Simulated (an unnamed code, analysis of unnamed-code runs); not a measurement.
# V_F (+1) in a 54-atom cell of NaF (Fm-3m), part 2 of 2

How does the lattice of NaF (Fm-3m) respond to V_F at charge +1, and which states lie at the filling edge? The model is a cell of 54 host atoms with 1 F taken out.

unnamed code; plane-wave PAW DFT, PBEsol; relaxation and single points of a defect supercell at fixed charge in a uniform background.

So far: The structure; Relaxation, PBEsol.

## Step 3: Levels and charges at this geometry

Level of this step: plane-wave PAW DFT, PBEsol; single point of a charged defect supercell on the structure relaxed with PBEsol; PAW set soft_1 (unnamed code).

This run also reports how far each state near the gap is spread.

Contents of qp1.point/input.yaml:

```yaml
crystal:
  checkpoint: "../qp1.relax_smeared.run"
  host: checkpoint
total_charge: 1
basis:
  ecutwfc: 420
  xc_grid: 2
hamiltonian:
  xc: pbesol
  pseudopotentials: { kind: paw, paw: { folder: soft_1 }, xc_functional: pbe }
kpoints:
  mp_grid: { grid: [1, 1, 1] }
scf:
  occupations: { method: fermi_dirac, width: 0.01 }
  max_iter: 80
output:
  forces: true
  eigenvalues: true
  charged_corrections:
    epsilon: 1.89
    static_epsilon: 5.29
    defect_position: [0.5, 0.5, 0.5]
  eigenstates: { localisation: true }
  populations: true
  band_densities: [{ bands: [v1, v1] }, { bands: [c1, c1] }]
  write_density: true
  write_potential: true
  volumetric_format: npy
checkpoint:
  read: "../qp1.relax_smeared.run"
  write: "../qp1.point.run"
  compress: false
  write_wavefunctions: false
  write_every: 100000
```

The run is started by

```bash
dft run input.yaml --threads 4 --pin off --max-ram 7536MiB --backend cpu --events-out ev --progress --plain --runs-dir out
```

Numbers of over 12 decimals in the logs are rounded to 6 here.

The log of the run:

```text
[...]
crystal.checkpoint: the structure is that of <dir>, a `relax` run, at its step 4: its result, under pbesol at a charge of 1 e; 53 atoms read, 0 with a starting moment; crystal.structure_sha256 for this input is
[...]
Crystal: 53 atoms, lattice volume = 669.009 Å³
Basis set: ecut = 420 eV, 13107 PW (Γ), exchange–correlation on 144×144×144 points (8 copies of the dense FFT grid, shifted against one another)
Bands: 265, of which v1, the nominal top of the filled ones, is band 212 counted from 1 (211 counted from 0)
Symmetry: 1 space group operations
[...]
k-points: 1
[...]
Stability of the state it starts from, as read at its close in the unpolarized treatment: not read negative (Ritz values of 1 − χ₀K, real part plus size of imaginary part, from 1.1 to 1.3, by its mixing steps under no symmetry)
[...]
SCF iter   1: F=—  HF=-60732.923145 eV  |F-HF|=—  |Δ(HF+E_count)|=         —  Δρ=7.49e-7  dr2=3.32e-9  ethr=2.48e-12  ⟨swp⟩=4.0  Hψ=635  notcnv=0
[...]
SCF iter   2: F=-60732.923145 eV  HF=-60732.923145 eV  |F-HF|=2.07e-9  |Δ(HF+E_count)|=   2.79e-9  Δρ=4.23e-7  dr2=1.30e-9  ethr=1.00e-12  ⟨swp⟩=6.0  Hψ=1155  notcnv=0
SCF 1 converged in 2 iterations: F = -60732.923145 eV  dr2 = 1.30e-9
[...]
SCF converged after 2 iterations
Free energy (F): -60732.923145 eV
[...]
Internal energy: -60732.923145 eV  (E = F + TS)
E sigma→0 (E₀):  -60732.923145 eV
Fermi energy:    3.649436 eV
[...]
--- Forces (eV/Å), atoms counted from 1 ---
  atom   1  Na    -0.00019078    -0.00010258     0.00007762
  atom   2  F      0.00012593    -0.00019855     0.00005590
  [... 19 atoms left out ...]
  atom  22  F     -0.00017946     0.00006782    -0.00011161
  [... 3 atoms left out ...]
  atom  26  F      0.00063526     0.00041766    -0.00023193
  [... 1 atom left out ...]
  atom  28  Na     0.00010582    -0.00011193     0.00035725
  [... 3 atoms left out ...]
  atom  32  Na    -0.00004516     0.00008417    -0.00010112
  [... 1 atom left out ...]
  atom  34  Na     0.00024112    -0.00029542    -0.00092414
  [... 4 atoms left out ...]
  atom  39  F     -0.00006474     0.00009638    -0.00008131
  [... 3 atoms left out ...]
  atom  43  F      0.00037911     0.00016776     0.00000462
  atom  44  Na    -0.00007350     0.00024283     0.00010855
  [... 1 atom left out ...]
  atom  46  Na    -0.00034458    -0.00015295     0.00044450
  [... 3 atoms left out ...]
  atom  50  Na     0.00012481    -0.00000341     0.00017994
  [... 3 atoms left out ...]
  max |Σ_I F_I| component: 6.18e-6 eV/Å
--- Charged-cell corrections in eV (Makov–Payne, q = +1.000 e, ε = 1.890 of the electrons, 5.290 with the ions) ---
[...]
E_corr1          = +1.258024  (monopole, q²α_M/2εL)
  F Makov-Payne    = n/a  (the rows are of the electrons' constant alone; dft place-levels tells what screens the charge)
[...]
--- Band table (eV) ---
[...]
--- Löwdin populations: 53 sites ---
  site symbol       q [e]
     0     Na      8.2097
     1      F      7.7385
  [... 19 atoms left out ...]
    21      F      7.7374
  [... 3 atoms left out ...]
    25      F      7.7374
  [... 1 atom left out ...]
    27     Na      8.2002
  [... 3 atoms left out ...]
    31     Na      8.2002
  [... 1 atom left out ...]
    33     Na      8.2002
  [... 4 atoms left out ...]
    38      F      7.7374
  [... 3 atoms left out ...]
    42      F      7.7374
    43     Na      8.2002
  [... 1 atom left out ...]
    45     Na      8.2002
  [... 3 atoms left out ...]
    49     Na      8.2002
  [... 3 atoms left out ...]
  spilling = 0.002830 (of n_electrons = 424.000000)
--- Band densities, each state counted as filled ---
  window                                       electrons  max residual (eV)  cut levels
  bands: [v1, v1]                               2.000000             2.8e-9           1
  bands: [c1, c1]                               2.000000             9.9e-5           0
```

Elapsed: 3.9 s, on 4 threads of Arm Neoverse V2, shared host; peak memory 0.83 GiB; 13 s of CPU time.

States next to the filling edge at the first k-point, on the run's own zero (eigenstates.tsv). The participation number counts the atoms that a state is spread over, of 53; bands count from 0.

```
spin  band  energy (eV)  occupation  participation  largest share on  share
both   206        0.691        2.00            9.8               F20   0.19
both   207        0.691        2.00           10.5                F8   0.15
both   208        0.691        2.00           10.6               F51   0.17
both   209        0.825        2.00           22.2               F20   0.08
both   210        0.825        2.00           22.4               F47   0.07
both   211        0.826        2.00           22.5               F51   0.08
both   212        6.463        0.00           26.8              Na28   0.07
both   213        8.171        0.00           31.2              Na28   0.06
both   214        9.703        0.00           27.3              Na32   0.09
both   215        9.703        0.00           28.1              Na28   0.08
both   216        9.703        0.00           29.4              Na34   0.08
```

Under PBEsol at the zone centre alone, the highest filled state is spread over 23 of 53 atoms, and the lowest empty one, 5.64 eV above it, is spread over 27 of 53 atoms.

Löwdin populations of the atoms near the centre, and their excess over far atoms of the same element, which can also hold differences between inequivalent host sites (the log counts sites from 0):

```
atom  distance from the centre (Å)  electrons  excess
Na44                          2.50      8.200  -0.009
Na28                          2.50      8.200  -0.009
Na32                          2.50      8.200  -0.009
Na46                          2.50      8.200  -0.009
Na50                          2.50      8.200  -0.009
Na34                          2.51      8.200  -0.009
 F22                          3.20      7.737  -0.002
 F26                          3.20      7.737  -0.002
```

Smooth density of the highest filled band in the ac plane at fractional y = 0.500, through the centre, with atoms of F within 0.45 Å of it.

Ten steps, logarithmic in the rise over the least value, from '0' (0.00 Å⁻³) to '9' (0.16 Å⁻³), each cell a mean:
```
0000000000000000000001100000
0001110000011100000023431000
0013542000024531000025775200
0025775200025775200025898520
0014775310013577410003688630
0001343200000234310001245421
0000011100000001110000012210
0000000000000000000000000000
0000000000000000000000000000
0013210000000000000012320000
0025642000000000000014652000
0014774100000000000013685200
0002576200000000000001476310
0000244210000000000000144310
0000011100000000000000011100
0000000000000000000000000000
0011000000000000000000000000
0133320000022210000012221000
0146753100025642100013564100
0147996200015776300014786310
0025897410002466410002565310
0002455310000123210000133200
0000122210000000000000000000
0000000000000000000000000000
```
Columns run along a (9.8 Å), rows up along c (9.8 Å). Atoms in or near the plane, at fractional coordinates: F at (0.17, 0.17), F at (0.17, 0.50), F at (0.17, 0.83), F at (0.50, 0.17), F at (0.50, 0.83), F at (0.83, 0.17), F at (0.83, 0.50), F at (0.83, 0.83).

Smooth density of the lowest empty band in the ac plane at fractional y = 0.500, through the centre, with atoms of F within 0.45 Å of it.

Values in units of 1e-2 Å⁻³, 13 rows by 16 columns, each cell a mean:
```
0.4 0.3 0.2 0.2 0.2 0.2 0.2 0.3 0.3 0.3 0.3 0.2 0.1 0.1 0.2 0.3
0.3 0.1 0.1 0.3 0.2 0.2 0.1 0.3 0.1 0.2 0.3 0.1 0.2 0.5 0.1 0.2
0.2 0.1 0.9 2.9 0.2 0.4 0.3 1.2 2.6 0.1 0.2 0.2 0.1 0.6 0.2 0.1
0.2 0.2 0.2 0.2 0.4 1.1 1.4 1.0 0.4 0.2 0.2 0.2 0.2 0.1 0.1 0.1
0.2 0.2 0.2 0.5 1.1 2.1 2.8 2.8 2.1 1.2 0.6 0.2 0.2 0.2 0.3 0.3
0.3 0.1 0.4 0.4 1.0 2.4 3.6 4.0 3.8 2.8 1.4 0.3 0.5 0.2 0.3 0.4
0.4 0.2 0.6 2.9 0.4 1.7 3.2 4.2 4.3 3.8 2.5 0.9 1.5 2.1 0.1 0.3
0.3 0.3 0.2 0.2 0.1 0.8 2.0 3.1 3.8 3.7 2.8 1.6 0.5 0.2 0.1 0.2
0.2 0.2 0.2 0.2 0.2 0.4 0.7 1.3 2.1 2.5 2.1 1.2 0.6 0.3 0.2 0.2
0.2 0.1 0.1 0.1 0.2 0.2 0.1 0.5 0.5 0.9 1.0 0.4 0.4 0.3 0.2 0.2
0.2 0.1 0.8 0.3 0.1 0.2 0.1 1.1 2.5 0.2 0.4 0.2 1.6 2.1 0.1 0.2
0.3 0.2 0.2 0.2 0.1 0.2 0.3 0.2 0.1 0.1 0.2 0.2 0.1 0.1 0.1 0.3
0.4 0.3 0.2 0.1 0.2 0.2 0.3 0.4 0.3 0.3 0.2 0.2 0.2 0.2 0.3 0.4
```
Columns run along a (9.8 Å), rows up along c (9.8 Å). Atoms in or near the plane, at fractional coordinates: F at (0.17, 0.17), F at (0.17, 0.50), F at (0.17, 0.83), F at (0.50, 0.17), F at (0.50, 0.83), F at (0.83, 0.17), F at (0.83, 0.50), F at (0.83, 0.83).

Valence density in the ac plane at fractional y = 0.500, through the centre, with atoms of F within 0.45 Å of it. It is the smooth field of the valence electrons, not physical close to the nuclei.

Values in units of 1e0 e/Å³, 13 rows by 16 columns, each cell a mean:
```
0.1 0.2 0.2 0.1 0.0 0.0 0.2 0.3 0.1 0.0 0.0 0.1 0.3 0.2 0.1 0.0
0.1 1.0 5.1 2.3 0.2 0.1 0.5 4.3 3.4 0.3 0.0 0.2 2.9 5.9 0.9 0.1
0.0 0.4 4.9 6.1 0.7 0.1 0.2 3.2 7.5 1.2 0.1 0.1 1.2 6.6 2.8 0.2
0.0 0.0 0.2 0.6 0.3 0.1 0.0 0.1 0.6 0.4 0.1 0.0 0.1 0.3 0.4 0.1
0.1 0.1 0.1 0.1 0.0 0.0 0.0 0.0 0.0 0.0 0.0 0.1 0.1 0.1 0.0 0.0
0.1 0.8 3.0 1.0 0.1 0.0 0.0 0.0 0.0 0.0 0.0 0.3 2.2 2.2 0.2 0.0
0.0 0.6 6.9 6.7 0.6 0.0 0.0 0.0 0.0 0.0 0.0 0.2 3.0 9.4 2.1 0.1
0.0 0.1 0.5 1.3 0.4 0.1 0.0 0.0 0.0 0.0 0.0 0.0 0.2 1.1 0.9 0.1
0.0 0.1 0.1 0.1 0.1 0.0 0.1 0.1 0.0 0.0 0.0 0.1 0.1 0.1 0.1 0.0
0.1 0.6 1.1 0.3 0.0 0.1 0.4 1.5 0.7 0.1 0.0 0.3 1.3 1.0 0.1 0.0
0.1 1.2 8.3 4.3 0.3 0.0 0.4 5.7 7.9 0.8 0.1 0.2 3.8 9.1 1.6 0.1
0.0 0.2 2.0 3.1 0.5 0.1 0.1 0.7 2.9 0.9 0.1 0.0 0.4 2.6 1.5 0.2
0.0 0.0 0.1 0.1 0.1 0.0 0.0 0.0 0.1 0.1 0.1 0.0 0.0 0.1 0.1 0.1
```
Columns run along a (9.8 Å), rows up along c (9.8 Å). Atoms in or near the plane, at fractional coordinates: F at (0.17, 0.17), F at (0.17, 0.50), F at (0.17, 0.83), F at (0.50, 0.17), F at (0.50, 0.83), F at (0.83, 0.17), F at (0.83, 0.50), F at (0.83, 0.83).

From the caveats of place-levels on the PBEsol run of this state at the zone centre alone, each cut to its opening words:

- charge +1: it parts from the run at its places by a charge that spreads by about 1.5 Å along one vector (1.4 Å or more is wide), by its potential at epsilon 1.89, taken [...]
- charge +1: its only k-point is the zone centre, where a defect's energies can be off by tenths of an eV or more
- charge +1: its alignment with the host at atomic sites is doubtful: the cell is too small to show whether the defect's potential has decayed: take a larger one

## Step 4: Summary of results

```
charge                                                                 : +1
total moment                                                           : none, the run has no spin polarisation
energy gained in the first finished relaxation of this state as set up : 1.02 eV, from the randomly displaced start
largest displacement from the ideal sites                              : 0.19 Å
atoms nearest to the centre                                            : Na 2.50, Na 2.50, Na 2.50, Na 2.50, Na 2.50, Na 2.51 Å
highest filled state at the first k-point                              : spread over 23 of 53 atoms
lowest empty state at the first k-point                                : 5.64 eV above it, spread over 27 of 53 atoms
```

In words: At charge +1 the cell relaxes by 1.02 eV from its start (a figure that depends in part on that start) in its first finished relaxation; after the last one (PBEsol) atoms stand up to 0.19 Å from the ideal sites; at the first k-point the highest filled state is spread over 23 of 53 atoms and the lowest empty one lies 5.64 eV above it. place-levels (PBEsol) holds charge +1 at 0 μB, and puts (+1/0) at 4.69 eV above the valence top, with a gap of 6.20 eV. The energy fell by 1.018 eV from the randomly displaced start; against the sites as typed, Na28 ends farthest off, by 0.19 Å, once the mean shift is taken out. Against a neutral run at the same places, place-levels reads the difference in charge as wide (1.52 Å where it is widest against the cell, wide from 1.39 Å); the carrier so read can be that of either run. Keep in mind: sampling at the zone centre alone can move energies of charged and open-shell states by tenths of an eV or more in cells of this size; PBEsol makes the gap too small and tends to spread out bound carriers.

[Logs are printed without paths, hosts, clocks, repeated set-up lines and the standing remarks that a program may print on its own settings, such as how far it seeks lower states.]

[Hosts, paths, dates, database ids (printed as entryN), source tags and the programs' standing remarks are cut or masked in the printed files.]

[A defect's name tells the site on which it was built; relaxed atoms can leave that site.]

[For some hosts the program warned that the k-mesh of the response run may be too coarse for force constants and the static dielectric constant; such warnings are not shown here.]
